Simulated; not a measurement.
Computed results, one entry a study.

```
! title: YbSi2 (P6/mmm): phonons and vibrational spectra
! method: DFT PBEsol, scalar-relativistic, plane waves, PAW
! program: unnamed code
! settings of one run: cutoff 420 eV, 12×12×12 k-mesh, 3×3×4 q-mesh, Methfessel-Paxton occupations, smearing width 0.2 eV
! cost: 5 runs, 3.9 min in all on 8 threads of Intel Xeon Platinum 8488C (Sapphire Rapids), shared host (the runs of this entry)
! notes: The program’s warnings: eigensolver not converged and phonon interpolation lacks quadrupole term. With no gap, or one that is small against the smearing, the frequencies hang on the k mesh and the smearing, most of all near Kohn anomalies. The phonon runs are without spin polarisation, although Yb often carries a moment. The 4f shell is treated without a U, so valence and screening may be off. Spin-orbit coupling is left out, which can matter for the heavy elements here. A phonon run warned that its eigensolver left some bands unconverged in a pass. These are harmonic frequencies at zero temperature: [rest of the remark cut]
! space group after relaxation (within 0.01 Å): P6/mmm
! volume per atom: 17.6 Å³
! electronic character: no gap on this mesh
! highest optical mode at the zone centre (no LO-TO term): 454 cm⁻¹
! lowest optical zone-centre mode: 100 cm⁻¹
! lowest mode on the q mesh (acoustic modes at Γ apart): 63.4 cm⁻¹
! highest frequency on the path or at a solved wavevector: 474 cm⁻¹
! zero-point energy per atom: 41.3 meV
! heat capacity at 300 K: 22.2 J/(mol atoms K)
! vibrational entropy at 300 K: 29.6 J/(mol atoms K)
! Debye temperature (second moment): 483 K
! imaginary modes on the 3×3×4 q mesh: none
CELL_PARAMETERS angstrom
4.00227 0.00000 0.00000
-2.00113 3.46606 0.00000
0.00000 0.00000 3.81085
ATOMIC_POSITIONS crystal
Yb 0.00000 0.00000 0.00000
Si 0.33333 0.66667 0.50000
Si 0.66667 0.33333 0.50000
```

[Logs are printed without paths, hosts, clocks, repeated set-up lines and the standing remarks that a program may print on its own settings, such as how far it seeks lower states.]

[Hosts, paths, dates, database ids (printed as entryN), source tags and the programs' standing remarks are cut or masked in the printed files.]
